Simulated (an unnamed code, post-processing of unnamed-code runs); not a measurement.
# Band-gap shift and pressure difference between two cell volumes of zincblende BP

Two calculations of zincblende boron phosphide use the same functional but report different band gaps, and their cells differ in volume. Before the gaps are compared, one needs to know how much of the difference the volume alone produces. It also helps to express the volume change as a pressure, which shows how severe it is.

The first cell is the measured one from diffraction, and the second is smaller. The starting structure came from the Crystallography Open Database. The potentials and elastic constants below were computed at the first cell.

| quantity | symbol | value | unit | origin |
| --- | --- | --- | --- | --- |
| volume of the first cell | $V_1$ | 23.363 | Å³ | from the cell |
| volume of the second cell | $V_2$ | 21.961 | Å³ | from the cell |
| elastic constant c11 at the first cell | $c_{11}$ | 333.6 | GPa | computed [1] |
| elastic constant c12 at the first cell | $c_{12}$ | 66.90 | GPa | computed [1] |
| dE/d ln V of the valence top at the Γ point, from the mean potential at the nuclei | $a_v$ | 1.728 | eV | computed [1] |
| strain in each length, taken with both signs, from which the potentials and elastic constants were found (context) | $\pm\varepsilon_0$ | 0.0050 | – | computed [1] |
| dE/d ln V of the conduction valley at or near X, same reference | $a_{c,X}$ | 2.936 | eV | computed [1] |
| gap from the valence top to the X valley, first cell | $E_{X}(V_1)$ | 1.183 | eV | computed [2] |
| fundamental gap, indirect, from the Γ point to the point 0.83 of the way from Γ to X (context) | $E_g$ | 1.18 | eV | computed [2] |

[1] Computed: unnamed-code runs, post-processed, DFT LDA, scalar-relativistic, plane waves, PAW.

[2] Computed: unnamed code, DFT LDA, scalar-relativistic, plane waves, PAW.

BP has an indirect gap. The label X denotes the conduction valley at or near X. Its gap agrees with the fundamental gap to the digits given, so the valley followed here is the one that sets the band gap.

## A student's solution for the gap (contains a mistake)

> The logarithmic volume change is
>
> $$\ln(V_2/V_1)=\ln(21.961/23.363)=-0.0619 .$$
>
> The gap moves with the difference of the two band-edge potentials:
>
> $$a_{g,X}=2.936-1.728=1.21\ \text{eV}.$$
>
> The crystal is cubic, so the strain is one third of the volume change, and
>
> $$\Delta E_X=1.21\times\frac{-0.0619}{3}\times1000=-25.0\ \text{meV}.$$

## Strain in length and strain in volume

The first two lines are right. The third multiplies a potential defined per volume strain by a strain in length. For a cubic cell of edge $L$, $V\propto L^3$, so

$$\ln(V_2/V_1)=3\ln(L_2/L_1).$$

Either measure of strain may be used, but its potential must match. Per unit strain in length the potential is $3a_{g,X}$, and the factor of three cancels.

Units don't reveal the slip, because both strains are dimensionless. Working backwards does: the student's shift divided by $\ln(V_2/V_1)$ gives about 0.4 eV, a third of the potential that was put in. The gaps computed directly in the two cells also differ by about three times the student's shift.

## How the gap follows the volume

Let $E_v$ and $E_c$ be the energies of the valence top and the conduction valley, measured from some reference potential in the crystal. Their volume deformation potentials are defined by

$$dE_v=a_v\,d\ln V,\qquad dE_c=a_c\,d\ln V .$$

The valley may move to another wave vector $k$ as the volume changes. Along its path

$$\frac{dE_c}{d\ln V}=\frac{\partial E_c}{\partial\ln V}+\frac{\partial E_c}{\partial k}\,\frac{dk}{d\ln V},$$

and the last term vanishes because the energy is stationary at the minimum. The movement therefore has no first-order effect.

If the reference potential itself shifts with volume, the same amount is added to $a_v$ and $a_c$. It drops out of the gap $E_g=E_c-E_v$, for which

$$E_g(V_2)-E_g(V_1)=\int_{V_1}^{V_2}(a_c-a_v)\,d\ln V .$$

The approximation enters here: the potentials are held at their values in the first cell. The integral then gives

$$\Delta E_g\approx(a_c-a_v)\ln(V_2/V_1).$$

## From volume to pressure

Stretch all three edges by a small strain $\varepsilon$. With the elastic constants taken as stress–strain coefficients at the first cell, each normal stress changes by $(c_{11}+2c_{12})\varepsilon$. The pressure changes by the negative of this, while $d\ln V=3\varepsilon$. Hence

$$dP=-\frac{c_{11}+2c_{12}}{3}\,d\ln V=-B\,d\ln V .$$

Holding $B$ constant and integrating gives

$$\Delta P\approx-B\ln(V_2/V_1).$$

## The corrected working

The volume strain is

$$\ln(V_2/V_1)=\ln(21.961/23.363)=-0.0619 .$$

The bulk modulus and the linear estimate of the pressure difference are

$$B=\frac{333.6+2\times66.90}{3}=155.8\ \text{GPa},$$

$$\Delta P=-155.8\times(-0.0619)=9.6\ \text{GPa}.$$

For the gap, the potential and the shift are

$$a_{g,X}=2.936-1.728=1.21\ \text{eV},$$

$$\Delta E_X=1.21\times(-0.0619)\times1000=-74.9\ \text{meV},$$

where the factor 1000 converts eV to meV.

| quantity | model | reference value | unit | model less reference |
| --- | --- | --- | --- | --- |
| shift of the gap to X | −74.9 | −78.3 (a) | meV | +3.4 (+4.3 %) |

(a) Full calculation, as in [2].

## What the comparison tests

The reference is the difference of the gaps computed in the two cells with the LDA. The volume deformation potentials account for about 96 % of it; the computed gap falls by 3.4 meV more than the linear estimate.

Estimate and reference share the functional, so the agreement says nothing about the accuracy of the LDA gap, which is usually much too small in semiconductors. What is tested is whether the slope at the first cell still holds at the second. The slope was found over volume strains of about ±0.015, and the step to the second cell is some four times as long. The two sides also differ in one setting: the slope comes from runs with a coarser k mesh than the two gaps, and the effect of this on the estimate is not separated out here.

Rounding accounts for only a few tenths of a meV at most. The central difference removes the quadratic term from the slope, so curvature of the gap in $\ln V$ is the likely main cause of the remainder, though the difference in k mesh may contribute. If the whole miss is quadratic, the slope at the second cell is roughly a tenth larger than at the first. Movement of the valley along the line from Γ to X is part of this curvature. At second order, following the minimum can only lower the conduction edge, which is the right direction, and the full calculation shows that this lowering is a little over 1 meV, more than a third of the miss.

The pressure difference is not tested in this way, because pressures computed directly in the two cells were left out of the comparison. The size of its error can only be estimated here. A solid stiffens on compression: with $B\approx B_1[1-B'\ln(V/V_1)]$, where $B_1$ is the modulus at the first cell and $B'$ its pressure derivative, the integral multiplies the linear result by $1-\tfrac12B'\ln(V_2/V_1)$. For $B'$ around 4, a usual size for such solids, this raises the pressure difference by roughly a tenth, to nearly 11 GPa. This is a difference between the cells and not the absolute pressure in the second, since the first is not at zero computed pressure.

## What this says about BP

Compression narrows the indirect gap of BP, as it does in silicon, whose conduction minimum also lies on the line from Γ to X. The direct gap at Γ in tetrahedral semiconductors commonly widens instead. The narrowing is gentle, about 8 meV per GPa in the linear estimate, because the gap potential is only 1.21 eV and BP is stiff, so that a given pressure changes the volume little. It is also nearly linear in $\ln V$ over a volume change of about 6 %. Between these two cells, then, one deformation potential brings the LDA gaps of BP to a common volume to within a few meV. Larger volume steps and gaps from other functionals are not tested here.

Measured cost of this study's runs, whether or not they are used above (unnamed code, LDA, BP, 2 atoms, cutoff 420 eV), on shared hosts:

| run | k-mesh | hardware | runs | wall time |
| --- | --- | --- | --- | --- |
| SCF | 10×10×10 | 2 threads of Arm Neoverse V1 | 1 | 1.1 s |
| SCF and states at listed k-points, from a saved state | 10×10×10 | 2 threads of Arm Neoverse V1 | 1 | 2.1 s |
| SCF and states at listed k-points | 8×8×8 | 2 threads of Arm Neoverse V1 | 4 | 0.88 to 1.4 s each |
| relaxation of atoms and states at listed k-points | 8×8×8 | 2 threads of Arm Neoverse V1 | 2 | 4.3 to 4.5 s each |
| SCF | 10×10×10 | 4 threads of Arm Neoverse V2 | 1 | 0.35 s |
| SCF and states at listed k-points, from a saved state | 10×10×10 | 4 threads of Arm Neoverse V2 | 1 | 0.83 s |
